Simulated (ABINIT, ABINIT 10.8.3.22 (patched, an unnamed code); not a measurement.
# A GW run on Na2H6Pt (Fm-3m) in ABINIT, with inputs changed

What do changed inputs do to GW on Na2H6Pt (Fm-3m)?

Program: ABINIT 10.8.3.22 (patched build). Level of theory: LDA and many-body steps on it, plane waves. Results are calculated unless marked as measured.

Most raw output is cut from this account.

### Step 1. Set-up

The structure is cubic, space group Fm-3m (No. 225). Conventional cell: a = 7.259 Å, b = 7.259 Å, c = 7.259 Å, α = 90.00°, β = 90.00°, γ = 90.00°. Nearest to Na lie 12 H at 2.57 Å. Nearest to H lie 1 Pt at 1.64 Å and 4 H at 2.32 Å and 4 Na at 2.57 Å. Pt has 6 H at 1.64 Å nearest. Farther neighbours are not listed.

The cell and positions are those that the Materials Project relaxed with its own functionals (PBE, PBE+U or r2SCAN), kept fixed. Spin-orbit coupling is left out unless a step names it.

### Step 2. Screening, 2×2×2 mesh, 84 bands, screening to 114.3 eV

This step: ABINIT 10.8.3.22 (patched build); RPA screening on LDA, plane waves, norm-conserving pseudopotentials.

The RPA dielectric matrix is built and inverted for each q.

Input file run.abi:

```
acell 3*1.0 Angstrom
rprim 
  0.000000000000 3.629315950000 3.629315950000
  3.629315950000 0.000000000000 3.629315950000
  3.629315950000 3.629315950000 0.000000000000
ntypat 3
znucl 11 1 78
natom 9
typat 1 1 2 2 2 2 2 2 3
xred 
  0.750000000000 0.750000000000 0.750000000000
  0.250000000000 0.250000000000 0.250000000000
  0.774464350000 0.774464350000 0.225535650000
  0.225535650000 0.774464350000 0.225535650000
  0.774464350000 0.225535650000 0.225535650000
  0.225535650000 0.225535650000 0.774464350000
  0.774464350000 0.225535650000 0.774464350000
  0.225535650000 0.774464350000 0.774464350000
  0.000000000000 0.000000000000 0.000000000000
pp_dirpath "pseudos"
pseudos "Na.upf, H.upf, Pt.upf"
ecut 38
ngkpt 2 2 2
nshiftk 1
shiftk 0 0 0
kptopt 1
chksymbreak 0
istwfk *1
occopt 1
irdwfk 1
optdriver 3
nband 84
ecuteps 4.2
inclvkb 2
awtr 1
symchi 1
indata_prefix "in"
outdata_prefix "out"
tmpdata_prefix "tmp"
```

On the command line:

```sh
abinit run.abi > log
```

Run time: 31 s. Hardware: 1 MPI rank of Arm Neoverse V2, shared host; peak memory 0.41 GiB.

This step gave:

```
ε∞ with local fields, on this mesh, along the program's q direction : 4.105
the same without local fields                                       : 5.099
plasma frequency                                                    : 24.61 eV
plane waves in the screening matrix                                 : 283
```

Local fields lower ε∞ by 19 %. On a Γ-centred mesh this coarse the value itself is usually too large, while a short band sum pulls it down.

### Step 3. Base

The self-energy is evaluated for the states that the input lists, and the levels follow from it, in one-shot runs by the linearised quasiparticle equation.

This step: G0W0 on LDA, plane waves, norm-conserving pseudopotentials.

Changes to run.abi since step 2:

```diff
@@ -30,8 +30,19 @@
 irdwfk 1
-optdriver 3
+optdriver 4
 nband 84
+gwcalctyp 0
+ecutsigx 38
+symsigma 1
+nkptgw 3
+kptgw 
+  0.5000000000 0.0000000000 0.0000000000
+  0.5000000000 0.5000000000 0.0000000000
+  0.0000000000 0.0000000000 0.0000000000
+bdgw 
+  20 23
+  20 23
+  19 24
 ecuteps 4.2
-inclvkb 2
-awtr 1
-symchi 1
+irdscr 1
+ppmodel 1
 indata_prefix "in"
```

On the command line:

```sh
abinit run.abi > log
```

It took 19 s on 1 MPI rank; peak memory 0.35 GiB.

This step gave:

| Quantity | Value |
| --- | --- |
| G0W0 gap on the points computed | 5.548 eV |
| starting gap on the mesh | 3.341 eV |
| k of the valence top | 0.5, 0, 0 |
| k of the conduction bottom | 0.5, 0.5, 0 |
| Z at the valence top | 0.816 |
| Z at the conduction bottom | 0.837 |
| least direct G0W0 gap on the computed points | 6.401 eV |

The gap on the mesh goes from 3.34 eV to 5.55 eV, a correction of +2.21 eV.

### Step 4. Broadening of the poles

Changes to run.abi since step 3:

```diff
@@ -47,2 +47,3 @@
 ppmodel 1
+zcut 1.0 eV
 indata_prefix "in"
```

On the command line:

```sh
abinit run.abi > log
```

The job ended after 19 s (1 MPI rank; peak memory 0.36 GiB).

Numbers from this step:

* G0W0 gap on the points computed: 5.548 eV
* starting gap on the mesh: 3.341 eV
* k of the valence top: 0.5, 0, 0
* k of the conduction bottom: 0.5, 0.5, 0
* Z at the valence top: 0.816
* Z at the conduction bottom: 0.837
* least direct G0W0 gap on the computed points: 6.401 eV

Against G0W0 in ABINIT (2×2×2 mesh, 84 bands, screening to 114.3 eV, Godby-Needs plasmon pole), the gap moves by +0.000 eV.

### Step 5. Point off the mesh

Changes to run.abi since step 4:

```diff
@@ -35,11 +35,7 @@
 symsigma 1
-nkptgw 3
+nkptgw 1
 kptgw 
-  0.5000000000 0.0000000000 0.0000000000
-  0.5000000000 0.5000000000 0.0000000000
-  0.0000000000 0.0000000000 0.0000000000
+  0.137 0.291 0
 bdgw 
-  20 23
-  20 23
-  19 24
+  21 22
 ecuteps 4.2
@@ -47,3 +43,2 @@
 ppmodel 1
-zcut 1.0 eV
 indata_prefix "in"
```

On the command line:

```sh
abinit run.abi > log
```

Elapsed: 1.7 s, on 1 MPI rank; peak memory 0.05 GiB.

The run stopped with an error after 1.7 s.

The program's words: k-point [ 1.3700E-01,  2.9100E-01,  0.0000E+00]  not in the list of k points treated in the preparatory SCF run. Change kptgw, or shiftk of previous run.

The fault put into this input: point off the mesh.

### Step 6. The runs together

Times are wall times on 1 MPI rank of Arm Neoverse V2, shared host, good to a factor of about two. A run's time includes the screening step that it read.

```tsv
run	mesh	bands	screening cutoff (eV)	DFT gap (eV)	gap on the mesh (eV)	direct (eV)	ε∞ used	time
base	2×2×2	84	114.3	3.341	5.548	6.401	4.11	50 s
broadening of the poles	2×2×2	84	114.3	3.341	5.548	6.401	4.11	51 s
```

### Step 7. Outcome

```json
{
 "base": "5.548 eV",
 "broadening of the poles": "5.548 eV",
 "known limits": "not at the basis limit; no spin polarisation; d states lean on the start; no spin-orbit coupling; coarse k mesh"
}
```

What this shows: Broadening of the poles: no change against base (keys changed: zcut). Bands and cutoff are finite, so the gap is not at the basis limit. The miss can reach some tenths of an eV and take either sign; the mesh is an error of its own. A denser mesh or path gives a starting gap of 3.28 eV: the GW mesh misses a band edge, so its gaps are not the fundamental one. The 2×2×2 mesh is coarse for this cell, which bears on the long-range parts of exchange and screening. The runs have no spin polarisation. For a closed low-spin shell that is the natural state; where a d or f shell is open it is a constraint, and the gap is then not the crystal's own. With d states at the gap, one-shot GW leans hard on its start. The many-body steps are scalar-relativistic: spin-orbit coupling is not in them.

[Paths, hosts, dates, memory and timing lines, banners, echoed tables and standing remarks are left out of the program output.]

[Logs are printed without paths, hosts, clocks, repeated set-up lines and the standing remarks that a program may print on its own settings, such as how far it seeks lower states.]

[Runs of the session that timed out or met a known fault of the program may be left out.]

[Hosts, paths, dates, database ids (printed as entryN), source tags and the programs' standing remarks are cut or masked in the printed files.]

[G0W0 gaps are taken among the corrected bands and points alone; a level outside them can change the order at an edge.]

[Where the unnamed code stands beside ABINIT at settings called matched, ABINIT's density can come from a denser mesh and the files from another edition; pairs whose starting gaps differed by over 0.03 eV were left out, so agreement reads better than it is.]
